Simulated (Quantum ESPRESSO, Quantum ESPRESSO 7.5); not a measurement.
# Work function and surface energy of Pt(100) against thickness

How thick must a slab of Pt(100) be?

Method: plane-wave DFT, PBE, GBRV ultrasoft pseudopotentials, in Quantum ESPRESSO 7.5.

**What experiment says.**

For Pt (clean (100) face, which reconstructs), “Anisotropic work function of elemental crystals” (2019, arxiv:1902.07811) quotes earlier work: work function (clean (100) face, which reconstructs) 5.7 eV.

**1. Set-up**

The cell holds 8 atoms: 8 Pt. Its edges and angles: a = 2.772 Å, b = 2.772 Å, c = 28.720 Å, α = 90.0°, β = 90.0°, γ = 90.0°. It derives from Pt. Vacuum lies along c.

Coordinates:

```xyz
8
Lattice="2.7719 0.0000 0.0000 0.0000 2.7719 0.0000 0.0000 0.0000 28.7200" Properties=species:S:1:pos:R:3
Pt    1.3859    1.3859    7.5000
Pt    0.0000    0.0000    9.4600
Pt    1.3859    1.3859   11.4200
Pt    0.0000    0.0000   13.3800
Pt    1.3859    1.3859   15.3400
Pt    0.0000    0.0000   17.3000
Pt    1.3859    1.3859   19.2600
Pt    0.0000    0.0000   21.2200
```

**2. Running the series**

ASE writes the inputs, starts pw.x and reads the results. Under ESM bc1 the zero of energy of a symmetric slab is the vacuum, so the work function is minus the Fermi level.

Contents of run.py:

```python
import json
import numpy as np
from ase.build import fcc100
from ase.calculators.espresso import Espresso, EspressoProfile

profile = EspressoProfile(command='mpirun -n 4 pw.x -nk 4', pseudo_dir='../pseudo')
pseudopotentials = {'Pt': 'pt_pbe_v1.4.uspp.F.UPF'}
system = {'ecutwfc': 40, 'ecutrho': 200, 'occupations': 'smearing', 'smearing': 'mv', 'degauss': 0.02}


def calculator(name, kpts, **extra):
    data = dict(control=dict(tprnfor=True, verbosity='high', disk_io='none'),
                system=system | extra,
                electrons=dict(conv_thr=1e-07, mixing_beta=0.4, mixing_mode='local-TF',
                               electron_maxstep=100))
    return Espresso(profile=profile, directory=name, pseudopotentials=pseudopotentials, kpts=kpts, input_data=data)


def centre(atoms):
    z = atoms.positions[:, 2]
    atoms.positions[:, 2] -= (z.max() + z.min()) / 2  # ESM wants the slab about z = 0
    return atoms


rows = []
for n in [3, 4, 5, 6, 7, 8]:
    slab = centre(fcc100('Pt', size=(1, 1, n), a=3.92, vacuum=7.5, periodic=True))
    slab.set_initial_magnetic_moments([0.0] * n)
    slab.calc = calculator(f'n{n}', (12, 12, 1), assume_isolated='esm', esm_bc='bc1')
    energy = slab.get_potential_energy()
    work = -slab.calc.get_fermi_level()
    force = slab.get_forces()[-1, 2]
    rows.append([n, energy, work, force])
    print(f'{n} layers: E = {energy:.5f} eV, work function {work:.3f} eV, force on the top atom {force:+.3f} eV/A')

n, energy = np.array(rows)[:, :2].T
slope, offset = np.polyfit(n[1:], energy[1:], 1)
area = np.linalg.norm(np.cross(*slab.cell[:2]))
gamma = offset / (2 * area) * 16.0218
print(f'bulk energy from the slope {slope:.5f} eV an atom; unrelaxed surface energy {gamma:.3f} J/m^2')
json.dump(dict(rows=rows, slope=slope, gamma=gamma), open('result.json', 'w'))
```

Command:

```sh
> OMP_NUM_THREADS=1 python run.py
```

The program printed:

```text
3 layers: E = -8598.18916 eV, work function 5.714 eV, force on the top atom -0.013 eV/A
4 layers: E = -11464.85220 eV, work function 5.664 eV, force on the top atom +0.051 eV/A
5 layers: E = -14331.46479 eV, work function 5.689 eV, force on the top atom +0.122 eV/A
6 layers: E = -17198.09979 eV, work function 5.682 eV, force on the top atom +0.114 eV/A
7 layers: E = -20064.72175 eV, work function 5.697 eV, force on the top atom +0.110 eV/A
8 layers: E = -22931.37163 eV, work function 5.699 eV, force on the top atom +0.104 eV/A
bulk energy from the slope -2866.62958 eV an atom; unrelaxed surface energy 1.747 J/m^2
```

The job ended after 12 min (4 MPI ranks of Arm Neoverse V2, shared host; peak memory 0.89 GiB; 48 min of CPU time).

The input that ASE wrote for the first run, and its log:

```
&CONTROL
   verbosity        = 'high'
   tprnfor          = .true.
   disk_io          = 'none'
   pseudo_dir       = '../pseudo'
/
&SYSTEM
   ecutwfc          = 40
   ecutrho          = 200
   occupations      = 'smearing'
   degauss          = 0.02
   smearing         = 'mv'
   assume_isolated  = 'esm'
   esm_bc           = 'bc1'
   ntyp             = 1
   nat              = 3
   ibrav            = 0
/
&ELECTRONS
   electron_maxstep = 100
   conv_thr         = 1e-07
   mixing_mode      = 'local-TF'
   mixing_beta      = 0.4
/
&IONS
/
&CELL
/
&FCP
/
&RISM
/
ATOMIC_SPECIES
Pt 195.084 pt_pbe_v1.4.uspp.F.UPF

K_POINTS automatic
12 12 1  0 0 0

CELL_PARAMETERS angstrom
2.77185858225127 0.00000000000000 0.00000000000000
0.00000000000000 2.77185858225127 0.00000000000000
0.00000000000000 0.00000000000000 18.92000000000001

ATOMIC_POSITIONS angstrom
Pt 0.0000000000 0.0000000000 -1.9600000000  
Pt 1.3859292911 1.3859292911 0.0000000000  
Pt 0.0000000000 0.0000000000 1.9600000000
```

```text
Program PWSCF v.7.5 starts
[citation notice left out]

     Parallel version (MPI & OpenMP), running on       4 processor cores
     Number of MPI processes:                 4
     Threads/MPI process:                     1

     MPI processes distributed on     1 nodes
[... 1 line left out ...]

Warning: card &CELL ignored
Warning: card &FCP ignored
Warning: card &RISM ignored

     Current dimensions of program PWSCF are:
     Max number of different atomic species (ntypx) = 10
     Max number of k-points (npk) =  40000
     Max angular momentum in pseudopotentials (lmaxx) =  4
     Message from routine setup:
     using ibrav=0 with symmetry is DISCOURAGED, use correct ibrav instead

     K-points division:     npool     =       4
     Subspace diagonalization in iterative solution of the eigenvalue problem:
     a serial algorithm will be used

     G-vector sticks info
     --------------------
     sticks:   dense  smooth     PW     G-vecs:    dense   smooth      PW
     Sum         437     349    109                46933    33579    6077

     Using Slab Decomposition

     bravais-lattice index     =            0
     lattice parameter (alat)  =       5.2381  a.u.
     unit-cell volume          =     980.9794 (a.u.)^3
     number of atoms/cell      =            3
     number of atomic types    =            1
     number of electrons       =        48.00
     number of Kohn-Sham states=           29
     kinetic-energy cutoff     =      40.0000  Ry
     charge density cutoff     =     200.0000  Ry
     scf convergence threshold =      1.0E-07
     mixing beta               =       0.4000
     number of iterations used =            8  local-TF  mixing
     Exchange-correlation=  SLA  PW   PBX  PBC
                           (   1   4   3   4   0   0   0)

     Effective Screening Medium Method
     =================================
     Boundary Conditions: Vacuum-Slab-Vacuum
     total charge in unit cell        =   0.0000
     grid points for fit at edges     =        4

[... 10 lines left out ...]
     PseudoPot. # 1 for Pt read from file:
     ../pseudo/pt_pbe_v1.4.uspp.F.UPF
     Pseudo is Ultrasoft + core correction, Zval = 16.0
     Generated by new atomic code, or converted to UPF format
     Using radial grid of  985 points,  6 beta functions with:
                l(1) =   0
                l(2) =   0
                l(3) =   1
                l(4) =   1
                l(5) =   2
                l(6) =   2
     Q(r) pseudized with  8 coefficients,  rinner =    1.300   1.300   1.300
                                                       1.300   1.300

     atomic species   valence    mass     pseudopotential
     Pt               16.00   195.08400     Pt( 1.00)

     16 Sym. Ops., with inversion, found

                                    s                        frac. trans.

      isym =  1     identity

[... 521 lines left out ...]
    -5.5451  -5.5230  -5.5230  -3.7672  -0.7100

     occupation numbers
     1.0000   1.0000   1.0000   1.0000   1.0000   1.0000   1.0000   1.0000
     1.0000   1.0000   1.0000   1.0000   1.0000   1.0000   1.0000   1.0000
     1.0000   1.0000   1.0000   1.0000   1.0000   1.0000   1.0098   0.9686
     0.0990   0.0782   0.0782   0.0000   0.0000

[... 270 lines left out ...]

     the Fermi energy is    -5.7137 ev

!    total energy              =    -631.95530239 Ry
     estimated scf accuracy    <       0.00000007 Ry
     smearing contrib. (-TS)   =       0.00005952 Ry
     internal energy E=F+TS    =    -631.95536190 Ry

     The total energy is F=E-TS. E is the sum of the following terms:
     one-electron contribution =    3721.97202064 Ry
     hartree contribution      =   -1866.38100233 Ry
     xc contribution           =    -170.50301270 Ry
     ewald contribution        =   -2317.04336751 Ry

     convergence has been achieved in  16 iterations

     negative rho (up, down):  5.450E-01 0.000E+00

     Forces acting on atoms (cartesian axes, Ry/au):

     atom    1 type  1   force =     0.00000000    0.00000000    0.00049329
     atom    2 type  1   force =     0.00000000    0.00000000    0.00000000
     atom    3 type  1   force =     0.00000000    0.00000000   -0.00049329
     The non-local contrib.  to forces
     atom    1 type  1   force =     0.00000000    0.00000000   -0.06993789
     atom    2 type  1   force =     0.00000000    0.00000000    0.00000000
     atom    3 type  1   force =     0.00000000    0.00000000    0.06993789
     The ionic contribution  to forces
     atom    1 type  1   force =    -0.00000000   -0.00000000 -229.94539367
     atom    2 type  1   force =     0.00000000    0.00000000    0.00000000
     atom    3 type  1   force =    -0.00000000   -0.00000000  229.94539367
     The local contribution  to forces
     atom    1 type  1   force =    -0.00000000   -0.00000000  229.98984510
     atom    2 type  1   force =     0.00000000    0.00000000   -0.00000122
     atom    3 type  1   force =     0.00000000    0.00000000 -229.98984754
     The core correction contribution to forces
     atom    1 type  1   force =    -0.00000000    0.00000000    0.02500027
     atom    2 type  1   force =    -0.00000000   -0.00000000    0.00000000
     atom    3 type  1   force =    -0.00000000    0.00000000   -0.02500027
     The Hubbard contrib.    to forces
     atom    1 type  1   force =     0.00000000    0.00000000    0.00000000
     atom    2 type  1   force =     0.00000000    0.00000000    0.00000000
     atom    3 type  1   force =     0.00000000    0.00000000    0.00000000
     The SCF correction term to forces
     atom    1 type  1   force =     0.00000000    0.00000000    0.00097826
     atom    2 type  1   force =    -0.00000000   -0.00000000   -0.00000000
     atom    3 type  1   force =     0.00000000    0.00000000   -0.00097826

     Total force =     0.000698     Total SCF correction =     0.001383
     SCF correction compared to forces is large: reduce conv_thr to get better values
     Message from routine punch:
     Nothing written, as per user request (disk_io='none')

[... 1 line left out ...]

[... 1 line left out ...]

[... 1 line left out ...]

[... 3 lines left out ...]

[... 1 line left out ...]

[... 2 lines left out ...]

[... 1 line left out ...]

[... 1 line left out ...]

=------------------------------------------------------------------------------=
   JOB DONE.
=------------------------------------------------------------------------------=
```

This step gave:

| Quantity | Value |
| --- | --- |
| surface energy | 1.747 J/m² |
| work function of the thickest slab | 5.699 eV |

Table of work function by layers:

```tsv
layers	work function (eV)
3.00	5.71
4.00	5.66
5.00	5.69
6.00	5.68
7.00	5.70
8.00	5.70
```

Table of force on the top atom along the normal by layers:

```tsv
layers	force on the top atom along the normal (eV/Å)
3.00	-0.0127
4.00	0.0512
5.00	0.122
6.00	0.114
7.00	0.110
8.00	0.104
```

Energy less the bulk line's slope against layers:

```tsv
layers	energy less the bulk line's slope (meV)
3.00	1700
4.00	1666
5.00	1683
6.00	1678
7.00	1685
8.00	1665
```

**3. The script: PBE, SSSP efficiency**

Level of this step: plane-wave DFT, PBE, SSSP efficiency pseudopotentials (Quantum ESPRESSO 7.5).

run.py is the input of step 2 with these lines changed:

```diff
@@ -7,3 +7,3 @@
 pseudopotentials = {'Pt': 'pt_pbe_v1.4.uspp.F.UPF'}
-system = {'ecutwfc': 40, 'ecutrho': 200, 'occupations': 'smearing', 'smearing': 'mv', 'degauss': 0.02}
+system = {'ecutwfc': 45, 'ecutrho': 360, 'occupations': 'smearing', 'smearing': 'mv', 'degauss': 0.02}
```

Command:

```sh
> OMP_NUM_THREADS=1 python run.py
```

The program printed:

```text
3 layers: E = -8598.23386 eV, work function 5.716 eV, force on the top atom -0.017 eV/A
4 layers: E = -11464.91173 eV, work function 5.664 eV, force on the top atom +0.052 eV/A
5 layers: E = -14331.53927 eV, work function 5.694 eV, force on the top atom +0.123 eV/A
6 layers: E = -17198.18931 eV, work function 5.684 eV, force on the top atom +0.109 eV/A
7 layers: E = -20064.82559 eV, work function 5.701 eV, force on the top atom +0.122 eV/A
8 layers: E = -22931.49065 eV, work function 5.704 eV, force on the top atom +0.089 eV/A
bulk energy from the slope -2866.64441 eV an atom; unrelaxed surface energy 1.747 J/m^2
```

It took 15 min on 4 MPI ranks; peak memory 1.3 GiB.

This step gave:

- work function of the thickest slab: 5.704 eV

The work function by layers:

```tsv
layers	work function (eV)
3.00	5.72
4.00	5.66
5.00	5.69
6.00	5.68
7.00	5.70
8.00	5.70
```

Table of force on the top atom along the normal by layers:

```tsv
layers	force on the top atom along the normal (eV/Å)
3.00	-0.0167
4.00	0.0521
5.00	0.123
6.00	0.109
7.00	0.122
8.00	0.0886
```

Table of energy less the bulk line's slope by layers:

```tsv
layers	energy less the bulk line's slope (meV)
3.00	1699
4.00	1666
5.00	1683
6.00	1677
7.00	1685
8.00	1665
```

**4. Worked from the printed numbers**

γ = (E_N − N e_bulk)/(2A). The excess of the thickest slab is 1.665 eV and A = 7.683 Å²: 1.665/(2 × 7.683) × 16.02 = 1.74 J/m² (1 eV/Å² = 16.02 J/m²); the fit's intercept gives 1.75.

**5. Summary of results**

| Item | Value |
| --- | --- |
| work function of the thickest slab, PBE, GBRV ultrasoft | 5.70 eV |
| unrelaxed surface energy, PBE, GBRV ultrasoft | 1.75 J/m² |
| work function of the thickest slab, PBE, SSSP efficiency | 5.70 eV |
| unrelaxed surface energy, PBE, SSSP efficiency | 1.75 J/m² |

In words: The thickest slab gives a work function of 5.70 eV and the series an unrelaxed surface energy of 1.75 J/m² (PBE, GBRV ultrasoft). The work function swings by 0.05 eV over 3 to 8 layers and by 0.00 eV over the last step; confined states crossing the Fermi level and the finite mesh both contribute. From 3 layers on it stays within 0.1 eV. The force on the top atom of the thickest slab points outwards (0.10 eV/Å). Experiment, extrapolated from the liquid and averaged over faces, gives a surface energy of 2.49 J/m² (arxiv:0801.1077, 2008); the value here lies under it, as is usual for gradient-corrected functionals. The slabs are cut from the bulk at the tabulated lattice constant and not relaxed; the surface energy comes from a straight line through the energies of all but the thinnest slab. Spin-orbit coupling is left out; depending on the atoms that carry the levels of interest, it can split and shift them by tenths of an eV to an eV or more.

Calculation against experiment:

| quantity | measured | PBE, GBRV | PBE, SSSP efficiency |
| --- | --- | --- | --- |
| work function (clean (100) face, which reconstructs) (eV) | 5.7 | 5.70 (-0.00 eV) | 5.70 (+0.00 eV) |

Measured values from arxiv:1902.07811 (2019).

Verdict: The grades are ours: good and fair within 3 and 7 % for the work function. Other measurements of the same face can differ from the value quoted by 0.1 to 0.2 eV.

[Logs are printed without paths, hosts, clocks, repeated set-up lines and the standing remarks that a program may print on its own settings, such as how far it seeks lower states.]

[Hosts, paths, dates, database ids (printed as entryN), source tags and the programs' standing remarks are cut or masked in the printed files.]

[Maps of the electrostatic potential energy from the unnamed code leave out the sawtooth potential of an applied field or a dipole correction, so their vacuum need not be flat; planar profiles and work functions include it.]
